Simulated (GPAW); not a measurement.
# KF (Carobbiite): dielectric function

Wanted: the dielectric function of KF (Carobbiite), with cost.

Method: PBE and many-body steps on it, plane waves, in GPAW 26.7.0.

### 1. The starting structure

The structure is cubic, space group Fm-3m (No. 225). Conventional cell: a = 5.344 Å, b = 5.344 Å, c = 5.344 Å, α = 90.00°, β = 90.00°, γ = 90.00°. K has 6 F at 2.67 Å nearest. Nearest to F lie 6 K at 2.67 Å. Farther neighbours and most contacts between anions are not listed.

As a file:

```xyz
2
Lattice="0.0000 2.6719 2.6719 2.6719 0.0000 2.6719 2.6719 2.6719 0.0000" Properties=species:S:1:pos:R:3 pbc="T T T"
K     0.0000    0.0000    0.0000
F     2.6719    2.6719    2.6719
```

The cell and positions come from the Crystallography Open Database and are kept as given unless a step says otherwise.

### 2. Empty states on the mesh, 8×8×8 mesh, 50 bands

This step: GPAW 26.7.0; DFT, PBE, plane waves, PAW.

The sums over transitions need many empty states on a uniform mesh; this step solves for them.

Contents of run.py:

```python
import json
import numpy as np
from gpaw.mpi import world
from gpaw import GPAW

calc = GPAW('gs.gpw').fixed_density(kpts={'size': (8, 8, 8), 'gamma': True},
    nbands=58,
    convergence={'bands': 50},
    txt='nscf.txt')
calc.write('full.gpw', mode='all')
res = {}
kpts = calc.get_ibz_k_points()
res['kpts'] = kpts
res['eigenvalues'] = [calc.get_eigenvalues(kpt=k) for k in range(len(kpts))]
res['n_electrons'] = calc.get_number_of_electrons()

if world.rank == 0:
    with open('result.json', 'w') as f:
        json.dump(res, f, default=lambda x: x.tolist())
```

Command:

```console
$ mpirun -n 4 gpaw python run.py
```

Numbers of over 12 decimals in the logs are rounded to 6 here.

Output:

```text
Diagonalizing LCAO Hamiltonian
Converting LCAO to pw mode
convergence criteria:
- Maximum integral of absolute [eigenst]ate change: 4e-08 eV^2 / valence electron
maximum number of iterations: 100

SCF iterations
|iter     |     time |      energy | eigst |  dens |
|iter:   1|  |             | +4.08 |       |
|iter:   2|  |             | +2.76 |       |
|iter:   3|  |             | +1.54 |       |
[...]
|iter:   9|  |             | -6.37 |       |
|iter:  10|  |             | -7.16 |       |
|iter:  11|  |             | -7.97c|       |
SCF steps: 11
  __  _  _
 | _ |_)|_||  |
 |__||  | ||/\| - 26.7.0

Input parameters:
  mode=PW(ecut=600.0),
  convergence={'bands': 50},
  gpts=array([24, 24, 24]),
  kpts=MonkhorstPack(size=(8, 8, 8), gamma=True),
  maxiter=100,
  nbands=58,
  occupations=Occupations(name='fermi-dirac', width=0.001, fixmagmom=False),
  parallel={},
  xc=XC(name='PBE')
# Writing to full.gpw (mode='all')
  [... matrices ...]

timing:  # [seconds]
  Total: 0.042  # ━━━━━━━━━━━━━━━━━━━━━━━━━━━━━━━━━━━━━━━━━━━━━━━━━━━━━━━━━━━
```

It took 17 s on 4 MPI ranks of Arm Neoverse V1, shared host; peak memory 0.69 GiB.

Numbers from this step:

| Property | Result |
| --- | --- |
| gap | 6.182 eV |
| k of the valence top | 0, 0, 0 |
| k of the conduction bottom | 0, 0, 0 |
| least direct gap | 6.182 eV |
| k points computed | 29 |
| lowest point of the top converged band, above the valence top | 55.7497 eV |

On this mesh the gap is 6.182 eV.

### 3. RPA response

The response function is computed on a frequency grid, with local fields up to the given cutoff.

This step: linear response, RPA, on PBE, plane waves, PAW.

Contents of run.py:

```python
import json
import numpy as np
from gpaw.mpi import world
from gpaw.response.df import DielectricFunction

df = DielectricFunction('full.gpw',
    ecut=50,
    nbands=50,
    eta=0.2,
    frequencies={'type': 'nonlinear', 'domega0': 0.05, 'omega2': 10.0},
    intraband=False,
    txt='df.txt')
res = {'optical': {}, 'eels': []}
for d in 'x':
    y0, y = df.get_dielectric_function(direction=d, xc='RPA', filename=None)
    res['optical'][d] = [y0.real, y0.imag, y.real, y.imag]
res['w'] = df.get_frequencies()
for q_c in [[0.125, 0, 0], [0.25, 0, 0], [0.5, 0, 0], [0.75, 0, 0], [1.25, 0, 0]]:
    res['eels'].append(df.get_eels_spectrum(q_c=q_c, xc='RPA', filename=None))

if world.rank == 0:
    with open('result.json', 'w') as f:
        json.dump(res, f, default=lambda x: x.tolist())
```

Command:

```console
$ mpirun -n 4 gpaw python run.py
```

Output:

```text
Using integrator: PointIntegrator
NonLinearFrequencyDescriptor(from 0.000 to 87.042 eV, 379 points)
Nonperiodic BCs:  [False False False]
Using integrator: PointIntegrator
NonLinearFrequencyDescriptor(from 0.000 to 87.042 eV, 379 points)
Nonperiodic BCs:  [False False False]

Calculating chi0 body with:
    Ground state adapter containing:
    Number of spins: 1
    Number of kpoints: 512
    Number of irreducible kpoints: 29
    Number of completely occupied states: 8
    Number of partially occupied states: 8
    Occupied states memory: 1.6875 M / cpu

    Linear response parametrization:
    q_c: [0.0, 0.0, 0.0]
    Number of frequency points: 379
    Planewave cutoff: 50.0
    Number of bands: 50
    Number of planewaves: 27
    Broadening (eta): 0.2
    comm.size: 4
    kncomm.size: 4
    blockcomm.size: 1

    Memory estimate of potentially large arrays:
        chi0_wGG: 4.215866 M / cpu
Integrating chi0 body.

Symmetries of q_c:
    Direct symmetries (Uq -> q): 48
    Indirect symmetries (TUq -> q): 0
In total 48 allowed symmetries.

  [... matrices ...]
29 groups of equivalent kpoints. 94.3359375% reduction.

Integral kind: spectral function

Calculating chi0 optical extensions with:
    Ground state adapter containing:
    Number of spins: 1
    Number of kpoints: 512
    Number of irreducible kpoints: 29
    Number of completely occupied states: 8
    Number of partially occupied states: 8
    Occupied states memory: 1.6875 M / cpu

    Linear response parametrization:
    Number of frequency points: 379
    Planewave cutoff: 50.0
    Number of bands: 50
    Number of planewaves: 27
    Broadening (eta): 0.2
Integrating chi0 head and wings.

Symmetries of q_c:
    Direct symmetries (Uq -> q): 48
    Indirect symmetries (TUq -> q): 0
In total 48 allowed symmetries.

  [... matrices ...]
29 groups of equivalent kpoints. 94.3359375% reduction.

Integral kind: spectral function wings

Calculating chi0 body with:
    Ground state adapter containing:
    Number of spins: 1
    Number of kpoints: 512
    Number of irreducible kpoints: 29
    Number of completely occupied states: 8
    Number of partially occupied states: 8
    Occupied states memory: 1.6875 M / cpu

    Linear response parametrization:
    q_c: [0.125, 0.0, 0.0]
    Number of frequency points: 379
    Planewave cutoff: 50.0
    Number of bands: 50
    Number of planewaves: 27
    Broadening (eta): 0.2
    comm.size: 4
    kncomm.size: 4
    blockcomm.size: 1

    Memory estimate of potentially large arrays:
        chi0_wGG: 4.215866 M / cpu
Integrating chi0 body.

Symmetries of q_c:
    Direct symmetries (Uq -> q): 6
    Indirect symmetries (TUq -> q): 0
In total 6 allowed symmetries.

  [... matrices ...]
120 groups of equivalent kpoints. 76.5625% reduction.

Integral kind: spectral function

[... 4 further calls ...]
```

Elapsed: 19 s, on 4 MPI ranks; peak memory 0.95 GiB.

Numbers from this step:

* ε at zero frequency: 1.912
* the same without local fields: 2.101

The static value is 1.91.

The ε₂ has structure finer than the step of the table below, so its rows give means over 1 eV, whole bins alone (the curve runs from 0 to 39.8 eV). Peaks (eV: height): xx, no local fields 10.4: 1.57, 11.8: 1.27, 18.8: 2.42, 21.2: 3.03, 22.8: 2.84; xx, local fields 10.4: 1.49, 11.8: 1.18, 16.0: 0.701, 18.8: 1.10, 26.0: 2.13.

RPA, broadening 0.2 eV. The ε₂ by photon energy; means over each step:

| photon energy (eV) | xx, no local fields | xx, local fields |
| --- | --- | --- |
| 1 | 0.00263 | 0.00228 |
| 2 | 0.00562 | 0.00489 |
| 3 | 0.00953 | 0.00835 |
| 4 | 0.0156 | 0.0139 |
| 5 | 0.0287 | 0.0260 |
| 6 | 0.113 | 0.108 |
| 7 | 0.391 | 0.375 |
| 8 | 0.631 | 0.585 |
| 9 | 1.08 | 0.959 |
| 10 | 1.44 | 1.31 |
| 11 | 0.997 | 0.941 |
| 12 | 1.07 | 0.994 |
| 13 | 0.998 | 0.890 |
| 14 | 0.723 | 0.656 |
| 15 | 0.603 | 0.568 |
| 16 | 0.661 | 0.634 |
| 17 | 0.548 | 0.450 |
| 18 | 1.32 | 0.667 |
| 19 | 2.23 | 0.991 |
| 20 | 1.44 | 0.649 |
| 21 | 2.36 | 0.455 |
| 22 | 2.43 | 0.665 |
| 23 | 2.49 | 0.568 |
| 24 | 1.59 | 0.819 |
| 25 | 1.03 | 1.32 |
| 26 | 0.692 | 1.79 |
| 27 | 0.580 | 1.25 |
| 28 | 0.499 | 1.06 |
| 29 | 0.329 | 1.13 |
| 30 | 0.217 | 0.596 |
| 31 | 0.227 | 0.439 |
| 32 | 0.179 | 0.516 |
| 33 | 0.146 | 0.354 |
| 34 | 0.180 | 0.371 |
| 35 | 0.195 | 0.330 |
| 36 | 0.181 | 0.289 |
| 37 | 0.149 | 0.309 |
| 38 | 0.126 | 0.266 |
| 39 | 0.138 | 0.268 |

The loss function, xx has structure finer than the step of the table below, so its rows give means over 2 eV, whole bins alone (the curve runs from 0 to 39.8 eV). Peaks (eV: height): 13.8: 0.492, 19.8: 0.494, 30.0: 1.73, 32.2: 1.21, 34.6: 0.845.

Optical limit, local fields. Table of loss function, xx by energy loss; means over each step:

| energy loss (eV) | loss function, xx |
| --- | --- |
| 2 | 0.00132 |
| 4 | 0.00349 |
| 6 | 0.0267 |
| 8 | 0.0987 |
| 10 | 0.252 |
| 12 | 0.303 |
| 14 | 0.323 |
| 16 | 0.268 |
| 18 | 0.222 |
| 20 | 0.356 |
| 22 | 0.247 |
| 24 | 0.222 |
| 26 | 0.438 |
| 28 | 0.705 |
| 30 | 1.22 |
| 32 | 0.948 |
| 34 | 0.739 |
| 36 | 0.593 |
| 38 | 0.552 |

The -Im 1/eps(q) has structure finer than the step of the table below, so its rows give means over 2 eV, whole bins alone (the curve runs from 0 to 39.8 eV). Peaks (eV: height): q = 0.255 1/A 13.8: 0.489, 19.8: 0.498, 30.0: 1.75, 32.2: 1.19; q = 0.509 1/A 19.8: 0.486, 30.0: 1.63, 32.2: 1.08, 34.8: 0.839; q = 1.018 1/A 19.8: 0.400, 30.0: 1.19, 32.4: 0.818, 34.8: 0.756; q = 1.527 1/A 19.4: 0.279, 30.0: 0.791, 32.2: 0.644, 34.8: 0.619; q = 2.546 1/A 19.4: 0.105, 29.8: 0.263, 34.8: 0.358, 38.2: 0.404.

RPA, local fields; q along the first reciprocal vector. Table of -Im 1/eps(q) by energy loss; means over each step:

| energy loss (eV) | q = 0.255 1/A | q = 0.509 1/A | q = 1.018 1/A | q = 1.527 1/A | q = 2.546 1/A |
| --- | --- | --- | --- | --- | --- |
| 2 | 0.00130 | 0.00118 | 9.0e-4 | 6.1e-4 | 2.0e-4 |
| 4 | 0.00339 | 0.00300 | 0.00218 | 0.00144 | 4.4e-4 |
| 6 | 0.0236 | 0.0159 | 0.00634 | 0.00374 | 9.0e-4 |
| 8 | 0.0971 | 0.0852 | 0.0503 | 0.0234 | 0.00457 |
| 10 | 0.249 | 0.231 | 0.188 | 0.123 | 0.0251 |
| 12 | 0.302 | 0.276 | 0.213 | 0.131 | 0.0310 |
| 14 | 0.321 | 0.304 | 0.240 | 0.162 | 0.0320 |
| 16 | 0.268 | 0.264 | 0.214 | 0.146 | 0.0458 |
| 18 | 0.221 | 0.215 | 0.197 | 0.165 | 0.0627 |
| 20 | 0.357 | 0.349 | 0.300 | 0.216 | 0.0747 |
| 22 | 0.249 | 0.243 | 0.221 | 0.190 | 0.0815 |
| 24 | 0.226 | 0.228 | 0.237 | 0.215 | 0.105 |
| 26 | 0.448 | 0.459 | 0.453 | 0.386 | 0.146 |
| 28 | 0.722 | 0.716 | 0.629 | 0.500 | 0.205 |
| 30 | 1.24 | 1.17 | 0.898 | 0.653 | 0.233 |
| 32 | 0.948 | 0.908 | 0.697 | 0.555 | 0.243 |
| 34 | 0.725 | 0.752 | 0.648 | 0.522 | 0.282 |
| 36 | 0.580 | 0.609 | 0.601 | 0.510 | 0.330 |
| 38 | 0.513 | 0.562 | 0.577 | 0.520 | 0.384 |

### 4. ALDA response

This step: linear response, ALDA, on PBE, plane waves, PAW.

run.py: that of step 3 with these lines changed.

```diff
@@ -14,7 +14,7 @@
 for d in 'x':
-    y0, y = df.get_dielectric_function(direction=d, xc='RPA', filename=None)
+    y0, y = df.get_dielectric_function(direction=d, xc='ALDA', filename=None)
     res['optical'][d] = [y0.real, y0.imag, y.real, y.imag]
 res['w'] = df.get_frequencies()
-for q_c in [[0.125, 0, 0], [0.25, 0, 0], [0.5, 0, 0], [0.75, 0, 0], [1.25, 0, 0]]:
-    res['eels'].append(df.get_eels_spectrum(q_c=q_c, xc='RPA', filename=None))
+for q_c in [[0.5, 0, 0]]:
+    res['eels'].append(df.get_eels_spectrum(q_c=q_c, xc='ALDA', filename=None))
```

Command:

```console
$ mpirun -n 4 gpaw python run.py
```

Output:

```text
Using integrator: PointIntegrator
NonLinearFrequencyDescriptor(from 0.000 to 87.042 eV, 379 points)
Nonperiodic BCs:  [False False False]
Using integrator: PointIntegrator
NonLinearFrequencyDescriptor(from 0.000 to 87.042 eV, 379 points)
Nonperiodic BCs:  [False False False]

Calculating chi0 body with:
    Ground state adapter containing:
    Number of spins: 1
    Number of kpoints: 512
    Number of irreducible kpoints: 29
    Number of completely occupied states: 8
    Number of partially occupied states: 8
    Occupied states memory: 1.6875 M / cpu

    Linear response parametrization:
    q_c: [0.0, 0.0, 0.0]
    Number of frequency points: 379
    Planewave cutoff: 50.0
    Number of bands: 50
    Number of planewaves: 27
    Broadening (eta): 0.2
    comm.size: 4
    kncomm.size: 4
    blockcomm.size: 1

    Memory estimate of potentially large arrays:
        chi0_wGG: 4.215866 M / cpu
Integrating chi0 body.

Symmetries of q_c:
    Direct symmetries (Uq -> q): 48
    Indirect symmetries (TUq -> q): 0
In total 48 allowed symmetries.

  [... matrices ...]
29 groups of equivalent kpoints. 94.3359375% reduction.

Integral kind: spectral function

Calculating chi0 optical extensions with:
    Ground state adapter containing:
    Number of spins: 1
    Number of kpoints: 512
    Number of irreducible kpoints: 29
    Number of completely occupied states: 8
    Number of partially occupied states: 8
    Occupied states memory: 1.6875 M / cpu

    Linear response parametrization:
    Number of frequency points: 379
    Planewave cutoff: 50.0
    Number of bands: 50
    Number of planewaves: 27
    Broadening (eta): 0.2
Integrating chi0 head and wings.

Symmetries of q_c:
    Direct symmetries (Uq -> q): 48
    Indirect symmetries (TUq -> q): 0
[...]
(l,m)   max weight  avg weight  included
      (0,0)   1.00000000  0.99999909  yes
      (1,-1)  0.00000000  0.00000000  yes
      (1,0)   0.00000000  0.00000000  yes
[...]
In total: 1.000000 of the surface norm square is covered on average
      In total: 1.000000 of the surface norm square could be covered on average

    RSHE of atom 1
      (l,m)   max weight  avg weight  included
[...]
In total: 1.0 of the surface norm square is covered on average
      In total: 1.0 of the surface norm square could be covered on average

  [... matrices ...]

Calculating chi0 body with:
    Ground state adapter containing:
    Number of spins: 1
    Number of kpoints: 512
    Number of irreducible kpoints: 29
    Number of completely occupied states: 8
    Number of partially occupied states: 8
    Occupied states memory: 1.6875 M / cpu

    Linear response parametrization:
    q_c: [0.5, 0.0, 0.0]
    Number of frequency points: 379
    Planewave cutoff: 50.0
    Number of bands: 50
    Number of planewaves: 34
    Broadening (eta): 0.2
    comm.size: 4
    kncomm.size: 4
    blockcomm.size: 1

    Memory estimate of potentially large arrays:
        chi0_wGG: 6.685242 M / cpu
Integrating chi0 body.

Symmetries of q_c:
    Direct symmetries (Uq -> q): 12
    Indirect symmetries (TUq -> q): 0
In total 12 allowed symmetries.

  [... matrices ...]
65 groups of equivalent kpoints. 87.3046875% reduction.

Integral kind: spectral function

Calculating ALDA kernel
Calculating f(G)
    Calculating PAW corrections

    RSHE of atom 0
      (l,m)   max weight  avg weight  included
[...]
[... further lines of this kind ...]
      In total: 1.000000 of the surface norm square is covered on average
      In total: 1.000000 of the surface norm square could be covered on average

    RSHE of atom 1
      (l,m)   max weight  avg weight  included
[...]
(4,-2)  0.00000000  0.00000000  yes
      (4,-1)  0.00000000  0.00000000  yes
      In total: 1.0 of the surface norm square is covered on average
      In total: 1.0 of the surface norm square could be covered on average
```

Elapsed: 7.8 s, on 4 MPI ranks; peak memory 0.96 GiB; 31 s of CPU time.

This step gave:

```
ε at zero frequency           : 1.987
the same without local fields : 2.101
```

The static value is 1.99.

### 5. RPA response, local-field cutoff (8×8×8 mesh, 50 bands, screening to 100 eV, broadening 0.2 eV)

This step: linear response, RPA, on PBE, plane waves, PAW.

run.py: that of step 4 with these lines changed.

```diff
@@ -6,3 +6,3 @@
 df = DielectricFunction('full.gpw',
-    ecut=50,
+    ecut=100,
     nbands=50,
@@ -14,3 +14,3 @@
 for d in 'x':
-    y0, y = df.get_dielectric_function(direction=d, xc='ALDA', filename=None)
+    y0, y = df.get_dielectric_function(direction=d, xc='RPA', filename=None)
     res['optical'][d] = [y0.real, y0.imag, y.real, y.imag]
@@ -18,3 +18,3 @@
 for q_c in [[0.5, 0, 0]]:
-    res['eels'].append(df.get_eels_spectrum(q_c=q_c, xc='ALDA', filename=None))
+    res['eels'].append(df.get_eels_spectrum(q_c=q_c, xc='RPA', filename=None))
```

Command:

```console
$ mpirun -n 4 gpaw python run.py
```

Output:

```text
Using integrator: PointIntegrator
NonLinearFrequencyDescriptor(from 0.000 to 87.042 eV, 379 points)
Nonperiodic BCs:  [False False False]
Using integrator: PointIntegrator
NonLinearFrequencyDescriptor(from 0.000 to 87.042 eV, 379 points)
Nonperiodic BCs:  [False False False]

Calculating chi0 body with:
    Ground state adapter containing:
    Number of spins: 1
    Number of kpoints: 512
    Number of irreducible kpoints: 29
    Number of completely occupied states: 8
    Number of partially occupied states: 8
    Occupied states memory: 1.6875 M / cpu

    Linear response parametrization:
    q_c: [0.0, 0.0, 0.0]
    Number of frequency points: 379
    Planewave cutoff: 100.0
    Number of bands: 50
    Number of planewaves: 65
    Broadening (eta): 0.2
    comm.size: 4
    kncomm.size: 4
    blockcomm.size: 1

    Memory estimate of potentially large arrays:
        chi0_wGG: 24.433517 M / cpu
Integrating chi0 body.

Symmetries of q_c:
    Direct symmetries (Uq -> q): 48
    Indirect symmetries (TUq -> q): 0
In total 48 allowed symmetries.

  [... matrices ...]
29 groups of equivalent kpoints. 94.3359375% reduction.

Integral kind: spectral function

Calculating chi0 optical extensions with:
    Ground state adapter containing:
    Number of spins: 1
    Number of kpoints: 512
    Number of irreducible kpoints: 29
    Number of completely occupied states: 8
    Number of partially occupied states: 8
    Occupied states memory: 1.6875 M / cpu

    Linear response parametrization:
    Number of frequency points: 379
    Planewave cutoff: 100.0
    Number of bands: 50
    Number of planewaves: 65
    Broadening (eta): 0.2
Integrating chi0 head and wings.

Symmetries of q_c:
    Direct symmetries (Uq -> q): 48
    Indirect symmetries (TUq -> q): 0
In total 48 allowed symmetries.

  [... matrices ...]
29 groups of equivalent kpoints. 94.3359375% reduction.

Integral kind: spectral function wings

Calculating chi0 body with:
    Ground state adapter containing:
    Number of spins: 1
    Number of kpoints: 512
    Number of irreducible kpoints: 29
    Number of completely occupied states: 8
    Number of partially occupied states: 8
    Occupied states memory: 1.6875 M / cpu

    Linear response parametrization:
    q_c: [0.5, 0.0, 0.0]
    Number of frequency points: 379
    Planewave cutoff: 100.0
    Number of bands: 50
    Number of planewaves: 90
    Broadening (eta): 0.2
    comm.size: 4
    kncomm.size: 4
    blockcomm.size: 1

    Memory estimate of potentially large arrays:
        chi0_wGG: 46.842957 M / cpu
Integrating chi0 body.

Symmetries of q_c:
    Direct symmetries (Uq -> q): 12
    Indirect symmetries (TUq -> q): 0
In total 12 allowed symmetries.

  [... matrices ...]
65 groups of equivalent kpoints. 87.3046875% reduction.

Integral kind: spectral function
```

Elapsed: 8.4 s, on 4 MPI ranks; peak memory 1.3 GiB; 33 s of CPU time.

Numbers from this step:

* ε at zero frequency: 1.900
* the same without local fields: 2.101

The static value is 1.90.

The ε₂ has structure finer than the step of the table below, so its rows give means over 2 eV, whole bins alone (the curve runs from 0 to 39.8 eV). Peaks (eV: height): xx, no local fields 10.4: 1.57, 11.8: 1.27, 18.8: 2.42, 21.2: 3.03, 22.8: 2.84; xx, local fields 10.4: 1.47, 11.8: 1.19, 16.0: 0.701, 18.8: 1.10, 26.2: 2.04.

RPA, broadening 0.2 eV. Table of ε₂ by photon energy; means over each step:

| photon energy (eV) | xx, no local fields | xx, local fields |
| --- | --- | --- |
| 2 | 0.00573 | 0.00486 |
| 4 | 0.0163 | 0.0141 |
| 6 | 0.155 | 0.141 |
| 8 | 0.668 | 0.589 |
| 10 | 1.28 | 1.16 |
| 12 | 1.01 | 0.924 |
| 14 | 0.759 | 0.676 |
| 16 | 0.630 | 0.597 |
| 18 | 1.38 | 0.705 |
| 20 | 1.72 | 0.650 |
| 22 | 2.60 | 0.580 |
| 24 | 1.66 | 0.835 |
| 26 | 0.724 | 1.51 |
| 28 | 0.490 | 1.02 |
| 30 | 0.232 | 0.692 |
| 32 | 0.185 | 0.473 |
| 34 | 0.175 | 0.387 |
| 36 | 0.183 | 0.313 |
| 38 | 0.131 | 0.311 |

[end of part 1 of 2]

[Paths, hosts, dates, memory and timing lines, banners, echoed tables and standing remarks are left out of the program output.]

[Logs are printed without paths, hosts, clocks, repeated set-up lines and the standing remarks that a program may print on its own settings, such as how far it seeks lower states.]

[Runs of the session that timed out or met a known fault of the program may be left out.]

[Hosts, paths, dates, database ids (printed as entryN), source tags and the programs' standing remarks are cut or masked in the printed files.]
